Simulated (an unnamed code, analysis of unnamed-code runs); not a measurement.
## Formation energy and levels of the substitutional impurity Bi_Al in AlN (P6_3mc)

Wanted: the transition levels of a substitutional impurity in AlN (P6_3mc), from a cell of 72 host atoms with 1 Al taken out and 1 Bi put in.

Calculated with the unnamed code; place-levels on PBE runs: charge-transition levels and formation energies with image-charge correction and potential alignment at the atomic sites; PAW set soft_1.

## Step 1: The starting structure

The cell holds 72 atoms: 35 Al, 36 N and 1 Bi. Cell: a = 9.389 Å, b = 9.389 Å, c = 10.035 Å, α = 90.0°, β = 90.0°, γ = 120.0°. It derives from AlN (space group P6_3mc). Nearest the centre at fractional (0.444, 0.556, 0.500): Bi34 at 0.00 Å, N11 at 1.90 Å, N43 at 1.90 Å, N35 at 1.90 Å, N40 at 1.91 Å, Al9 at 3.09 Å, Al13 at 3.09 Å, Al41 at 3.09 Å.

Coordinates:

```xyz
72
Lattice="9.3893 0.0000 0.0000 -4.6946 8.1313 0.0000 0.0000 0.0000 10.0348" Properties=species:S:1:pos:R:3 pbc="T T T"
Al    1.5649    0.9035    2.5049
Al    0.0000    1.8070    5.0136
N     1.5649    0.9035    4.4192
N     0.0000    1.8070    1.9104
Al    1.5649    0.9035    7.5223
Al    0.0000    1.8070   10.0310
N     1.5649    0.9035    9.4366
N     0.0000    1.8070    6.9279
Al    0.0000    3.6139    2.5049
Al   -1.5649    4.5174    5.0136
N     0.0000    3.6139    4.4192
N    -1.5649    4.5174    1.9104
Al    0.0000    3.6139    7.5223
Al   -1.5649    4.5174   10.0310
N     0.0000    3.6139    9.4366
N    -1.5649    4.5174    6.9279
Al   -1.5649    6.3244    2.5049
Al   -3.1298    7.2279    5.0136
N    -1.5649    6.3244    4.4192
N    -3.1298    7.2279    1.9104
Al   -1.5649    6.3244    7.5223
Al   -3.1298    7.2279   10.0310
N    -1.5649    6.3244    9.4366
N    -3.1298    7.2279    6.9279
Al    4.6946    0.9035    2.5049
Al    3.1298    1.8070    5.0136
N     4.6946    0.9035    4.4192
N     3.1298    1.8070    1.9104
Al    4.6946    0.9035    7.5223
Al    3.1298    1.8070   10.0310
N     4.6946    0.9035    9.4366
N     3.1298    1.8070    6.9279
Al    3.1298    3.6139    2.5049
Bi    1.5649    4.5174    5.0136
N     3.1298    3.6139    4.4192
N     1.5649    4.5174    1.9104
Al    3.1298    3.6139    7.5223
Al    1.5649    4.5174   10.0310
N     3.1298    3.6139    9.4366
N     1.5649    4.5174    6.9279
Al    1.5649    6.3244    2.5049
Al    0.0000    7.2279    5.0136
N     1.5649    6.3244    4.4192
N     0.0000    7.2279    1.9104
Al    1.5649    6.3244    7.5223
Al    0.0000    7.2279   10.0310
N     1.5649    6.3244    9.4366
N     0.0000    7.2279    6.9279
Al    7.8244    0.9035    2.5049
Al    6.2595    1.8070    5.0136
N     7.8244    0.9035    4.4192
N     6.2595    1.8070    1.9104
Al    7.8244    0.9035    7.5223
Al    6.2595    1.8070   10.0310
N     7.8244    0.9035    9.4366
N     6.2595    1.8070    6.9279
Al    6.2595    3.6139    2.5049
Al    4.6946    4.5174    5.0136
N     6.2595    3.6139    4.4192
N     4.6946    4.5174    1.9104
Al    6.2595    3.6139    7.5223
Al    4.6946    4.5174   10.0310
N     6.2595    3.6139    9.4366
N     4.6946    4.5174    6.9279
Al    4.6946    6.3244    2.5049
Al    3.1298    7.2279    5.0136
N     4.6946    6.3244    4.4192
N     3.1298    7.2279    1.9104
Al    4.6946    6.3244    7.5223
Al    3.1298    7.2279   10.0310
N     4.6946    6.3244    9.4366
N     3.1298    7.2279    6.9279
```

Screening for the image-charge correction: ε∞ = (4.49, 4.49, 4.72), ε0 = (8.15, 8.15, 9.65), computed on the host (DFPT, PBEsol, on the r2SCAN cell), and a cell off the functional's own equilibrium shifts the ionic part.

The cell's shortest repeat is 9.4 Å.

## Step 2: What was run first

A transition level is the Fermi level at which two charge states cost the same, so each charge needs its own total energy, at its own relaxed structure.

Random displacements of about 0.05 Å break the site symmetry at the start, so that the relaxation can reach a distorted minimum if there is one. Forces are taken at the zone centre alone. The cell holds 1 electron fewer than the neutral one, with a uniform background that keeps it neutral on the whole. The electron count is odd, so at least one spin is unpaired; this run locks the moment at 1 μB.

The sampling was tested on the host first: at the k-points planned (1x1x1 Gamma-centred) its energy lies 0.046 eV an atom from the dense-mesh value, so the final energies take a denser sampling.

One of the inputs; charge, spin and start change from state to state.

Contents of qp1_M1.relax_smeared/input.yaml:

```yaml
crystal:
  lattice:
    - [3.12975696, 3.0e-08, 0.0]
    - [-1.5648785, 2.71044902, 0.0]
    - [0.0, 0.0, 5.0174033]
  atoms:
    - { symbol: Al, position: [0.66666667, 0.33333333, 0.49923537] }
    - { symbol: Al, position: [0.33333333, 0.66666667, 0.99923537] }
    - { symbol: "N", position: [0.66666667, 0.33333333, 0.88076463] }
    - { symbol: "N", position: [0.33333333, 0.66666667, 0.38076463] }
  supercell: [3, 3, 2]
  defects: [{ substitution: { at: 33, symbol: Bi } }]
total_charge: 1
basis:
  ecutwfc: 420
  xc_grid: 2
hamiltonian:
  xc: pbe
  pseudopotentials: { kind: paw, paw: { folder: soft_1 } }
kpoints:
  mp_grid: { grid: [1, 1, 1] }
magnetization:
  spin_polarized: true
  initial_magnetization: 1
  spin_locking: { lock_magnetization: hard }
scf:
  occupations: { method: fermi_dirac, width: 0.01 }
  max_iter: 80
output:
  forces: true
  charged_corrections: { epsilon: [4.49, 4.49, 4.72], static_epsilon: [8.15, 8.15, 9.65] }
relax:
  f_tol: 0.01
  max_steps: 80
  random_displacement: { amplitude: 0.05, seed: 1999 }
checkpoint:
  write: "../qp1_M1.relax_smeared.run"
  compress: false
  write_wavefunctions: true
  write_every: 100000
```

On the command line:

```console
$ dft run input.yaml --threads 4 --pin off --max-ram 7536MiB --backend cpu --events-out ev --progress --plain --runs-dir out
```

The relaxed structure is kept and the sampling changed to a 2×2×2 shifted mesh.

The run of this state that the levels use, under PBE:

Contents of qp1_M1.point/input.yaml:

```yaml
crystal:
  checkpoint: "../qp1_M1.relax_smeared.run"
  host: checkpoint
total_charge: 1
basis:
  ecutwfc: 420
  xc_grid: 2
hamiltonian:
  xc: pbe
  pseudopotentials: { kind: paw, paw: { folder: soft_1 } }
kpoints:
  mp_grid: { grid: [2, 2, 2], shift: [0.5, 0.5, 0.5] }
magnetization:
  spin_polarized: true
  initial_magnetization: 1
  spin_locking: { lock_magnetization: hard }
scf:
  occupations: { method: fermi_dirac, width: 0.01 }
  max_iter: 80
output:
  forces: true
  eigenvalues: true
  charged_corrections:
    epsilon: [4.49, 4.49, 4.72]
    static_epsilon: [8.15, 8.15, 9.65]
    defect_position: [0.444444, 0.555556, 0.499618]
  eigenstates: { localisation: true }
  populations: true
  efg: {}
  band_densities: [{ bands: [v1, v1] }, { bands: [c1, c1] }]
  write_density: true
  write_potential: true
  volumetric_format: npy
checkpoint:
  read: "../qp1_M1.relax_smeared.run"
  write: "../qp1_M1.point.run"
  compress: false
  write_wavefunctions: false
  write_every: 100000
```

Relaxations under PBE at the zone centre alone; times on 4 threads of Arm Neoverse V2, shared host:

```tsv
charge	moment (μB)	occupations	outcome	steps	largest displacement against the far atoms (Å)	time
0	0	fermi-dirac	converged	8	0.66	26 s
+1	1	fermi-dirac	converged	6	0.36	40 s
```

Single points under PBE at a 2×2×2 shifted mesh; times on 4 threads of Arm Neoverse V2, shared host:

```tsv
charge	moment (μB)	occupations	outcome	time
0	0	fermi-dirac	converged	31 s
+1	1	fermi-dirac	converged	80 s
```

Distances (Å) from Bi34 to the nearest atoms after relaxation with PBE:

```tsv
charge	moment (μB)	1.	2.	3.	4.	5.	6.
0	0	N 2.21	N 2.21	N 2.21	N 2.47	Al 3.15	Al 3.15
+1	1	N 2.16	N 2.16	N 2.16	N 2.24	N 3.10	Al 3.19
```

## Step 3: Placing the levels, PBE

A charged cell interacts with its images and the background, and its potential has another zero than the host's. place-levels removes the first by a point-charge model, screened by the static dielectric constant since the ions have relaxed around the charge, and the second by comparing potentials at atoms far from the defect.

The host is a run of the defect-free crystal in the same cutoffs, grids and k-points, so that basis and sampling errors cancel in part in the differences. Its band edges come from a run of the primitive cell that searches the zone for them. The host is run in a cell of 36 atoms on a matching mesh. Chemical potentials are energies per atom of Al (fcc) and Bi (A7 rhombohedral), run with the same functional and cutoff.

Contents of levels.point.yaml:

```yaml
host:
  run: host.point.run
  levels_from: { run: edges.point.run }
states: [q0.point.run, qp1_M1.point.run]
geometry_from:
  q0.point.run: q0.relax_smeared.run
  qp1_M1.point.run: qp1_M1.relax_smeared.run
  host.point.run: host.relax.run
chemical_potentials:
  Al:
    energy: -537.508808
    dataset: <sha256 of the dataset>
  Bi:
    energy: -12399.235299
    dataset: "<sha256 of the dataset>"
epsilon: [4.49, 4.49, 4.72]
static_epsilon: [8.15, 8.15, 9.65]
vertical:
  - { from: qp1_M1.point.run, to: qp1_M1.point_neutral.run }
```

On the command line:

```console
$ dft place-levels levels.point.yaml -- --threads 4 --pin off --max-ram 7536MiB
```

Numbers of over 12 decimals in the logs are rounded to 6 here.

Output:

```text
[... repeated set-up lines and file paths are left out, and long positions are rounded to six places ...]
(+1/0) 1.678 eV above the valence edge, 2.343 eV under the conduction edge
formation energy of charge +1: +5.482 eV with the Fermi level at the valence edge
formation energy of charge 0: +7.160 eV with the Fermi level at the valence edge
vertical +1 to 0: no energy, since no alignment is typed
  the change from vertical[0].from (qp1_M1.point.run) to vertical[0].to (qp1_M1.point_neutral.run): by its potential at epsilon [4.49, 4.49, 4.72] it stands at 0.475 0.525 0.481, with an rms radius of about 2.2 Å (1.2 1.2 1.4 Å across the planes of the cell's [...]
  edges by pbe of host.levels_from (edges.point.run), its mesh sampled to repeats of 30.10 Å (the valence edge +0.198 eV and the conduction edge -0.666 eV from those of the host's own run), gap 4.021 eV; the host is sampled to repeats of 18.78 Å
  the defect's cells are sampled to repeats of 18.78 Å, like sampling
  charge +1: -45136.5508 eV with its correction of +0.639 eV, at epsilon [8.15, 8.15, 9.65], aligned at sites: +0.3783 eV, mean over 33 atomic sites at or beyond 4.69 Å from the host's site at [0.4444, 0.5556, 0.4993] by the defect at [0.4444, 0.5556, [...]
  charge 0: +0.000 eV for its dipole among its images, +0.000 omitted
  of states[1] (qp1_M1.point.run): its sublattices stand up to 0.0063 Å off the host's, which by the two runs' forces adds about -0.01 eV to its energy against the host's, and moves the band edges: relax the crystal first, and build the cells on it; [...]
  of states[0] (q0.point.run): its displacements don't fall off away from the defect: farther atoms stand 0.034 Å off the host's places. [...]
  of vertical[0].from (qp1_M1.point.run): its displacements don't fall off away from the defect: farther atoms stand 0.023 Å off the host's places. [...]
  of vertical[0].to (qp1_M1.point_neutral.run): its displacements don't fall off away from the defect: farther atoms stand 0.023 Å off the host's places. [...]
```

Elapsed: 0.22 s, on 4 threads of Arm Neoverse V2, shared host.

Levels between the charges placed, in eV above the valence top:

```tsv
	gap (eV)	(+1/0)
PBE	4.02	1.68
```

Corrections by state:

```tsv
charge	moment (μB)	image terms and alignment (eV)	band filling (eV)	ε used	over the lowest of its charge, as the program ranks them, band filling apart (eV)
+1	1.0	0.639	-	principal values (8.15, 8.15, 9.65)	0.000
0	0.0	0.000	-	-	0.000
```

The charged structures listed were also run neutral, and place-levels reads from each pair, by the potential or the spins, how wide the charge is by which they differ; that can be the carrier of either run.

```tsv
charge	rms radius (Å)	spread where it is widest against the cell (Å)	wide from (Å)	reading
+1	2.2	1.17	1.41	narrow
```

The neutral runs of these pairs need not share the spin of the lowest neutral state, and very wide values only mean spread over the cell.

From the program's caveats on the states, each cut to its opening words:

- charge +1 (1 μB): its sublattices stand up to 0.0063 Å off the host's, which by the two runs' forces adds about -0.01 eV to its energy against the host's, and moves the band [...]
- charge +1 (1 μB): its displacements don't fall off away from the defect: farther atoms stand 0.023 Å off the host's places
- charge 0: its displacements don't fall off away from the defect: farther atoms stand 0.034 Å off the host's places

The host's formation energy from the elements is -1.367 eV per atom; it sets how far the chemical potentials can move.

Limit set by the element alone; other compounds of these elements are not counted. Chemical potentials from the elements' reference states: Al 0.00 eV, N -2.73 eV, Bi 0.00 eV. Formation energy by charge state (Al-rich; gap 4.02 eV):

```tsv
charge	at valence top (eV)	at conduction bottom (eV)	correction included (eV)
+1	5.48	9.50	0.64
0	7.16	7.16	0.00
```

| Fermi level (eV) | lowest formation energy (eV) |
| --- | --- |
| 0.00 | 5.48 |
| 0.37 | 5.85 |
| 0.73 | 6.21 |
| 1.10 | 6.58 |
| 1.46 | 6.94 |
| 1.83 | 7.16 |
| 2.19 | 7.16 |
| 2.56 | 7.16 |
| 2.93 | 7.16 |
| 3.29 | 7.16 |
| 3.66 | 7.16 |
| 4.02 | 7.16 |

Limit set by the element alone; other compounds of these elements are not counted. Chemical potentials from the elements' reference states: N 0.00 eV, Al -2.73 eV, Bi 0.00 eV. Formation energies (N-rich), with the Fermi level at the valence top and at the conduction bottom (gap 4.02 eV):

```tsv
charge	at valence top (eV)	at conduction bottom (eV)	correction included (eV)
+1	2.75	6.77	0.64
0	4.43	4.43	0.00
```

```json
{"Fermi level (eV)": "0.00", "lowest formation energy (eV)": "2.75"}
{"Fermi level (eV)": "0.37", "lowest formation energy (eV)": "3.11"}
{"Fermi level (eV)": "0.73", "lowest formation energy (eV)": "3.48"}
{"Fermi level (eV)": "1.10", "lowest formation energy (eV)": "3.84"}
{"Fermi level (eV)": "1.46", "lowest formation energy (eV)": "4.21"}
{"Fermi level (eV)": "1.83", "lowest formation energy (eV)": "4.43"}
{"Fermi level (eV)": "2.19", "lowest formation energy (eV)": "4.43"}
{"Fermi level (eV)": "2.56", "lowest formation energy (eV)": "4.43"}
{"Fermi level (eV)": "2.93", "lowest formation energy (eV)": "4.43"}
{"Fermi level (eV)": "3.29", "lowest formation energy (eV)": "4.43"}
{"Fermi level (eV)": "3.66", "lowest formation energy (eV)": "4.43"}
{"Fermi level (eV)": "4.02", "lowest formation energy (eV)": "4.43"}
```

## Step 4: Effect of the sampling

The relaxations' own energies give the levels at their sampling, for comparison.

Contents of levels.relax_mesh.yaml:

```yaml
host:
  run: host.relax.run
  levels_from: { run: edges.relax.run }
states: [q0.relax_smeared.run, qp1_M1.relax_smeared.run]
chemical_potentials:
  Al:
    energy: -537.508808
    dataset: <sha256 of the dataset>
  Bi:
    energy: -12399.235299
    dataset: "<sha256 of the dataset>"
```

On the command line:

```console
$ dft place-levels levels.relax_mesh.yaml -- --threads 4 --pin off --max-ram 7536MiB
```

Output:

```text
(+1/0) 1.478 eV above the valence edge, 2.543 eV under the conduction edge
formation energy of charge +1: +5.504 eV with the Fermi level at the valence edge
formation energy of charge 0: +6.982 eV with the Fermi level at the valence edge
  edges by pbe of host.levels_from (edges.relax.run), its mesh sampled to repeats of 30.10 Å (the valence edge -0.055 eV and the conduction edge -0.037 eV from those of the host's own run), gap 4.021 eV; the host is sampled to repeats of 9.39 Å
[... the lines on each state left out ...]
```

Wall time 0.09 s (4 threads).

Levels between neighbouring charges, in eV above the valence top:

```tsv
	gap (eV)	(+1/0)
the zone centre alone	4.02	1.48
a 2×2×2 shifted mesh	4.02	1.68
```

Going from the zone centre alone to a 2×2×2 shifted mesh moves the levels that carry no band-filling term by up to 0.20 eV and formation energies against the elements by up to 0.18 eV.

## Step 5: Summary of results

```json
{"gap of the host": "4.02 eV (PBE)", "level (plus 1/0)": "1.68 eV above the valence top", "lowest of the charges placed, just above the valence top (0.02 eV)": "+1", "lowest of the charges placed, just below the conduction bottom (0.02 eV)": "0", "lowest formation energy at mid-gap of the charges run, Al-rich": "7.16 eV", "lowest formation energy at mid-gap of the charges run, N-rich": "4.43 eV"}
```

**Reading.** Of the charges placed (0 and +1), the lowest changes at 1.68 eV (+1/0) above the valence top, in a gap of 4.02 eV. Charges above +1 and below 0 were not placed, so these runs say nothing of levels that involve them. States placed: +1 at 1 μB; 0 at 0 μB. Other spin states or structures, where not listed, weren't placed. Bi is taken at its element; compounds, which aren't counted here, bound the chemical potentials and would shift these formation energies. Going from the zone centre alone to a 2×2×2 shifted mesh moves the levels that carry no band-filling term by up to 0.20 eV and formation energies against the elements by up to 0.18 eV. Limits: PBE makes the gap too small and tends to spread out bound carriers; where a gas molecule sets a chemical potential or the host's formation energy, its binding is uncorrected; spin–orbit coupling, which can matter with heavy atoms, is left out; force components of up to 0.18 eV/Å remain in a run at the final settings.

[Logs are printed without paths, hosts, clocks, repeated set-up lines and the standing remarks that a program may print on its own settings, such as how far it seeks lower states.]

[Hosts, paths, dates, database ids (printed as entryN), source tags and the programs' standing remarks are cut or masked in the printed files.]

[Where a table of states has a column of steps, it counts the stored structures, which are thinned; the runs took as many ionic steps or more.]

[A defect's name tells the site on which it was built; relaxed atoms can leave that site.]

[For some hosts the program warned that the k-mesh of the response run may be too coarse for force constants and the static dielectric constant; such warnings are not shown here.]
